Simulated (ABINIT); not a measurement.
## MgF2 (Sellaite): G0W0 with ABINIT, start to end

Aim: the G0W0 gap of MgF2 (Sellaite) on PBE, step by step.

Program: ABINIT 10.8.3. Level of theory: PBE and many-body steps on it, plane waves. Results are calculated unless marked as measured.

Report form: the programs' logs are mostly left out.

### Step 1. The structure

The structure is tetragonal, space group P4_2/mnm (No. 136). Conventional cell: a = 4.625 Å, b = 4.625 Å, c = 3.052 Å, α = 90.00°, β = 90.00°, γ = 90.00°. Nearest to Mg lie 6 F at 1.98 to 2.00 Å. Nearest to F lie 3 Mg at 1.98 to 2.00 Å. Farther neighbours and most contacts between anions are not listed.

The cell and positions come from the Crystallography Open Database and are kept as given unless a step says otherwise.

### Step 2. Ground state

This step: ABINIT 10.8.3; DFT, PBE, plane waves, norm-conserving pseudopotentials.

The ground-state density comes first.

Input file run.abi:

```
acell 3*1.0 Angstrom
rprim 
  4.625000000000 0.000000000000 0.000000000000
  0.000000000000 4.625000000000 0.000000000000
  0.000000000000 0.000000000000 3.052000000000
ntypat 2
znucl 12 9
natom 6
typat 1 1 2 2 2 2
xred 
  0.000000000000 0.000000000000 0.000000000000
  0.500000000000 0.500000000000 0.500000000000
  0.303000000000 0.303000000000 0.000000000000
  0.197000000000 0.803000000000 0.500000000000
  0.697000000000 0.697000000000 0.000000000000
  0.803000000000 0.197000000000 0.500000000000
pp_dirpath "pseudos"
pseudos "Mg.upf, F.upf"
ecut 38
ngkpt 4 4 6
nshiftk 1
shiftk 0 0 0
kptopt 1
chksymbreak 0
nband 31
occopt 1
tolvrs 1e-10
nstep 60
prtwf 0
optforces 0
optstress 0
indata_prefix "in"
outdata_prefix "out"
tmpdata_prefix "tmp"
```

Launch:

```bash
OMP_NUM_THREADS=1 mpirun -n 4 abinit run.abi > log
```

Elapsed: 60 s, on 4 MPI ranks of Intel Xeon Platinum 8259CL at 2.50GHz (Skylake/Cascade Lake), shared host; peak memory 0.39 GiB; 4 min of CPU time.

Numbers from this step:

| Property | Result |
| --- | --- |
| total energy | -5927.9406 eV |
| gap | 7.152 eV |
| k of the valence top | 0, 0, 0 |
| k of the conduction bottom | 0, 0, 0 |
| least direct gap | 7.152 eV |

The gap is direct, at Γ.

### Step 3. Bands along the symmetry lines

Levels along a band path, at the cheap level, show where the edges lie and whether the meshes to come will hold them.

Input file run.abi:

```
acell 3*1.0 Angstrom
rprim 
  4.625000000000 0.000000000000 0.000000000000
  0.000000000000 4.625000000000 0.000000000000
  0.000000000000 0.000000000000 3.052000000000
ntypat 2
znucl 12 9
natom 6
typat 1 1 2 2 2 2
xred 
  0.000000000000 0.000000000000 0.000000000000
  0.500000000000 0.500000000000 0.500000000000
  0.303000000000 0.303000000000 0.000000000000
  0.197000000000 0.803000000000 0.500000000000
  0.697000000000 0.697000000000 0.000000000000
  0.803000000000 0.197000000000 0.500000000000
pp_dirpath "pseudos"
pseudos "Mg.upf, F.upf"
ecut 38
iscf -2
irdden 1
kptopt 0
nkpt 75
kpt 
  0.00000000 0.00000000 0.00000000
  0.00000000 0.06250000 0.00000000
  0.00000000 0.12500000 0.00000000
  0.00000000 0.18750000 0.00000000
  0.00000000 0.25000000 0.00000000
  0.00000000 0.31250000 0.00000000
  0.00000000 0.37500000 0.00000000
  0.00000000 0.43750000 0.00000000
  0.00000000 0.50000000 0.00000000
  0.06250000 0.50000000 0.00000000
  0.12500000 0.50000000 0.00000000
  0.18750000 0.50000000 0.00000000
  0.25000000 0.50000000 0.00000000
  0.31250000 0.50000000 0.00000000
  0.37500000 0.50000000 0.00000000
  0.43750000 0.50000000 0.00000000
  0.50000000 0.50000000 0.00000000
  0.43750000 0.43750000 0.00000000
  0.37500000 0.37500000 0.00000000
  0.31250000 0.31250000 0.00000000
  0.25000000 0.25000000 0.00000000
  0.18750000 0.18750000 0.00000000
  0.12500000 0.12500000 0.00000000
  0.06250000 0.06250000 0.00000000
  0.00000000 0.00000000 0.00000000
  0.00000000 0.00000000 0.06250000
  0.00000000 0.00000000 0.12500000
  0.00000000 0.00000000 0.18750000
  0.00000000 0.00000000 0.25000000
  0.00000000 0.00000000 0.31250000
  0.00000000 0.00000000 0.37500000
  0.00000000 0.00000000 0.43750000
  0.00000000 0.00000000 0.50000000
  0.00000000 0.06250000 0.50000000
  0.00000000 0.12500000 0.50000000
  0.00000000 0.18750000 0.50000000
  0.00000000 0.25000000 0.50000000
  0.00000000 0.31250000 0.50000000
  0.00000000 0.37500000 0.50000000
  0.00000000 0.43750000 0.50000000
  0.00000000 0.50000000 0.50000000
  0.06250000 0.50000000 0.50000000
  0.12500000 0.50000000 0.50000000
  0.18750000 0.50000000 0.50000000
  0.25000000 0.50000000 0.50000000
  0.31250000 0.50000000 0.50000000
  0.37500000 0.50000000 0.50000000
  0.43750000 0.50000000 0.50000000
  0.50000000 0.50000000 0.50000000
  0.43750000 0.43750000 0.50000000
  0.37500000 0.37500000 0.50000000
  0.31250000 0.31250000 0.50000000
  0.25000000 0.25000000 0.50000000
  0.18750000 0.18750000 0.50000000
  0.12500000 0.12500000 0.50000000
  0.06250000 0.06250000 0.50000000
  0.00000000 0.00000000 0.50000000
  0.00000000 0.50000000 0.00000000
  0.00000000 0.50000000 0.06250000
  0.00000000 0.50000000 0.12500000
  0.00000000 0.50000000 0.18750000
  0.00000000 0.50000000 0.25000000
  0.00000000 0.50000000 0.31250000
  0.00000000 0.50000000 0.37500000
  0.00000000 0.50000000 0.43750000
  0.00000000 0.50000000 0.50000000
  0.50000000 0.50000000 0.00000000
  0.50000000 0.50000000 0.06250000
  0.50000000 0.50000000 0.12500000
  0.50000000 0.50000000 0.18750000
  0.50000000 0.50000000 0.25000000
  0.50000000 0.50000000 0.31250000
  0.50000000 0.50000000 0.37500000
  0.50000000 0.50000000 0.43750000
  0.50000000 0.50000000 0.50000000
istwfk *1
nband 31
nbdbuf 2
tolwfr 1e-08
nstep 40
prtwf 0
prtvol 0
indata_prefix "in"
outdata_prefix "out"
tmpdata_prefix "tmp"
```

Run time: 88 s. Hardware: 4 MPI ranks; peak memory 0.47 GiB; 5.9 min of CPU time.

Numbers from this step:

| Item | Value |
| --- | --- |
| gap | 7.152 eV |
| k of the valence top | 0, 0, 0 |
| k of the conduction bottom | 0, 0, 0 |
| least direct gap | 7.152 eV |

The gap is 7.152 eV, as in the run before at this level.

Electronic bands along the path, in eV, zero at the top of the highest filled band:

| point | band 21 | band 22 | band 23 | band 24 | band 25 | band 26 | band 27 | band 28 |
| --- | --- | --- | --- | --- | --- | --- | --- | --- |
| Γ | -0.74 | -0.33 | -0.33 | 0.00 | 7.15 | 12.31 | 12.31 | 13.82 |
| halfway | -0.82 | -0.81 | -0.37 | -0.14 | 7.89 | 11.31 | 12.70 | 13.96 |
| X | -0.98 | -0.98 | -0.38 | -0.38 | 9.55 | 9.55 | 13.56 | 13.56 |
| halfway | -1.07 | -1.07 | -0.51 | -0.51 | 10.04 | 10.04 | 12.75 | 12.75 |
| M | -0.95 | -0.95 | -0.77 | -0.77 | 11.25 | 11.25 | 11.34 | 11.34 |
| halfway | -1.06 | -0.89 | -0.49 | -0.27 | 8.53 | 11.69 | 11.76 | 13.78 |
| Γ | -0.74 | -0.33 | -0.33 | 0.00 | 7.15 | 12.31 | 12.31 | 13.82 |
| halfway | -1.61 | -0.52 | -0.52 | -0.30 | 8.78 | 13.54 | 13.54 | 14.10 |
| Z | -1.14 | -1.14 | -0.85 | -0.85 | 11.88 | 11.88 | 15.02 | 15.02 |
| halfway | -0.94 | -0.94 | -0.76 | -0.76 | 12.17 | 12.17 | 14.51 | 14.51 |
| R | -0.73 | -0.73 | -0.66 | -0.66 | 12.79 | 12.79 | 13.49 | 13.49 |
| halfway | -0.71 | -0.71 | -0.57 | -0.57 | 12.95 | 12.95 | 13.52 | 13.52 |
| A | -0.60 | -0.60 | -0.48 | -0.48 | 13.36 | 13.36 | 13.38 | 13.38 |
| halfway | -0.87 | -0.76 | -0.70 | -0.69 | 12.36 | 12.45 | 14.29 | 14.54 |
| Z | -1.14 | -1.14 | -0.85 | -0.85 | 11.88 | 11.88 | 15.02 | 15.02 |
| jump to X | -0.98 | -0.98 | -0.38 | -0.38 | 9.55 | 9.55 | 13.56 | 13.56 |
| halfway | -0.92 | -0.92 | -0.47 | -0.47 | 10.71 | 10.71 | 14.62 | 14.62 |
| R | -0.73 | -0.73 | -0.66 | -0.66 | 12.79 | 12.79 | 13.49 | 13.49 |
| jump to M | -0.95 | -0.95 | -0.77 | -0.77 | 11.25 | 11.25 | 11.34 | 11.34 |
| halfway | -0.69 | -0.69 | -0.63 | -0.63 | 12.15 | 12.15 | 12.21 | 12.21 |
| A | -0.60 | -0.60 | -0.48 | -0.48 | 13.36 | 13.36 | 13.38 | 13.38 |

### Step 4. Empty states on the mesh, 4×4×4 mesh, 74 bands

The sums over transitions need many empty states on a uniform mesh; this step solves for them.

Input file run.abi:

```
acell 3*1.0 Angstrom
rprim 
  4.625000000000 0.000000000000 0.000000000000
  0.000000000000 4.625000000000 0.000000000000
  0.000000000000 0.000000000000 3.052000000000
ntypat 2
znucl 12 9
natom 6
typat 1 1 2 2 2 2
xred 
  0.000000000000 0.000000000000 0.000000000000
  0.500000000000 0.500000000000 0.500000000000
  0.303000000000 0.303000000000 0.000000000000
  0.197000000000 0.803000000000 0.500000000000
  0.697000000000 0.697000000000 0.000000000000
  0.803000000000 0.197000000000 0.500000000000
pp_dirpath "pseudos"
pseudos "Mg.upf, F.upf"
ecut 38
ngkpt 4 4 4
nshiftk 1
shiftk 0 0 0
kptopt 1
chksymbreak 0
iscf -2
irdden 1
istwfk *1
nband 74
nbdbuf 6
tolwfr 1e-09
nstep 60
prtvol 0
indata_prefix "in"
outdata_prefix "out"
tmpdata_prefix "tmp"
```

Elapsed: 58 s, on 4 MPI ranks; peak memory 0.41 GiB; 3.9 min of CPU time.

Numbers from this step:

```yaml
gap: 7.152 eV
k_of_the_valence_top: 0, 0, 0
k_of_the_conduction_bottom: 0, 0, 0
least_direct_gap: 7.152 eV
k_points_computed: 18
lowest_point_of_the_top_converged_band_above_the_valence_top: 42.80 eV
```

On this mesh the gap is 7.152 eV.

### Step 5. Screening, 4×4×4 mesh, 68 bands, screening to 98 eV

The RPA dielectric matrix is built and inverted for each q.

This step: RPA screening on PBE, plane waves, norm-conserving pseudopotentials.

run.abi: that of step 4 with these lines changed.

```diff
@@ -24,10 +24,11 @@
 chksymbreak 0
-iscf -2
-irdden 1
 istwfk *1
-nband 74
-nbdbuf 6
-tolwfr 1e-09
-nstep 60
-prtvol 0
+occopt 1
+irdwfk 1
+optdriver 3
+nband 68
+ecuteps 3.6
+inclvkb 2
+awtr 1
+symchi 1
 indata_prefix "in"
```

It took 3.6 min on 4 MPI ranks; peak memory 1.5 GiB; 14 min of CPU time.

Numbers from this step:

* ε∞ with local fields, on this mesh, along the program's q direction: 1.929
* the same without local fields: 2.002
* plasma frequency: 31.84 eV
* plane waves in the screening matrix: 145

Local fields lower ε∞ by 4 %. On a Γ-centred mesh this coarse the value itself is usually too large, while a short band sum pulls it down.

### Step 6. Self-energy, 4×4×4 mesh, 68 bands, screening to 98 eV

The self-energy is evaluated for the states that the input lists, and the levels follow from it, in one-shot runs by the linearised quasiparticle equation.

This step: G0W0 on PBE, plane waves, norm-conserving pseudopotentials.

run.abi: that of step 5 with these lines changed.

```diff
@@ -27,8 +27,15 @@
 irdwfk 1
-optdriver 3
+optdriver 4
 nband 68
+gwcalctyp 0
+ecutsigx 38
+symsigma 1
+nkptgw 1
+kptgw 
+  0.0000000000 0.0000000000 0.0000000000
+bdgw 
+  22 27
 ecuteps 3.6
-inclvkb 2
-awtr 1
-symchi 1
+irdscr 1
+ppmodel 1
 indata_prefix "in"
```

Run time: 11 s. Hardware: 4 MPI ranks; peak memory 1.3 GiB; 41 s of CPU time.

Numbers from this step:

```
G0W0 gap on the points computed              : 11.30 eV
starting gap on the mesh                     : 7.152 eV
k of the valence top                         : 0, 0, 0
k of the conduction bottom                   : 0, 0, 0
Z at the valence top                         : 0.836
Z at the conduction bottom                   : 0.903
least direct G0W0 gap on the computed points : 11.30 eV
```

The gap on the mesh goes from 7.15 eV to 11.30 eV, a correction of +4.15 eV.

Limits: finite bands, cutoff and mesh; coarse k mesh. v1 is the top filled band, c1 the lowest empty one. The levels before and after the correction (eV, zero at the valence-band top of each column):

|  | conduction bottom | valence top |
| --- | --- | --- |
| Kohn-Sham | 7.15 | 0.00 |
| G0W0 | 11.30 | 0.00 |

|  | level | energy (eV) |
| --- | --- | --- |
| Kohn-Sham | Γ v3-v2 | -0.327 |
| Kohn-Sham | Γ v1 | 0.000 |
| Kohn-Sham | Γ c1 | 7.152 |
| Kohn-Sham | Γ c2-c3 | 12.305 |
| G0W0 | Γ v3-v2 | -0.307 |
| G0W0 | Γ v1 | 0.000 |
| G0W0 | Γ c1 | 11.303 |
| G0W0 | Γ c2-c3 | 16.884 |

### Step 7. Where the time went

Times are wall times on 4 MPI ranks of Intel Xeon Platinum 8259CL at 2.50GHz (Skylake/Cascade Lake), shared host, good to a factor of about two.

| step | time | share | memory (GiB) |
| --- | --- | --- | --- |
| ground state | 60 s | 14 % | 0.39 |
| bands along the symmetry lines | 88 s | 20 % | 0.47 |
| empty states on the mesh | 58 s | 14 % | 0.41 |
| screening | 3.6 min | 50 % | 1.5 |
| self-energy | 11 s | 2 % | 1.3 |

### Step 8. What came out

* PBE gap: 7.15 eV, direct
* G0W0 gap on the mesh: 11.30 eV
* GW settings: 4×4×4 mesh, 68 bands, screening to 98 eV, Godby-Needs plasmon pole
* known limits: not at the basis limit; coarse k mesh

In words: G0W0 moves the gap on the mesh from 7.15 eV to 11.30 eV (+4.15 eV), with Z of 0.84 and 0.90 at the edges. Local fields lower the RPA ε∞ on this mesh from 2.00 to 1.93; a Γ-centred mesh this coarse tends to raise both, most where the direct gap is narrow, while a short band sum lowers them. Only 1 of the mesh's irreducible points was corrected, so a valley elsewhere could overtake. The dearest step here is «screening». Bands and cutoff are finite, so the gap is not at the basis limit. The miss can reach some tenths of an eV and take either sign; the mesh is an error of its own. In the G0W0 run levels were corrected at 1 k point alone, so a gap called «on the mesh» is the least over those, and an edge elsewhere would be missed. The 4×4×4 mesh is coarse for this cell, which bears on the long-range parts of exchange and screening.

[Paths, hosts, dates, memory and timing lines, banners, echoed tables and standing remarks are left out of the program output.]

[Logs are printed without paths, hosts, clocks, repeated set-up lines and the standing remarks that a program may print on its own settings, such as how far it seeks lower states.]

[Runs of the session that timed out or met a known fault of the program may be left out.]

[Hosts, paths, dates, database ids (printed as entryN), source tags and the programs' standing remarks are cut or masked in the printed files.]

[G0W0 gaps are taken among the corrected bands and points alone; a level outside them can change the order at an edge.]

[Where the unnamed code stands beside ABINIT at settings called matched, ABINIT's density can come from a denser mesh and the files from another edition; pairs whose starting gaps differed by over 0.03 eV were left out, so agreement reads better than it is.]
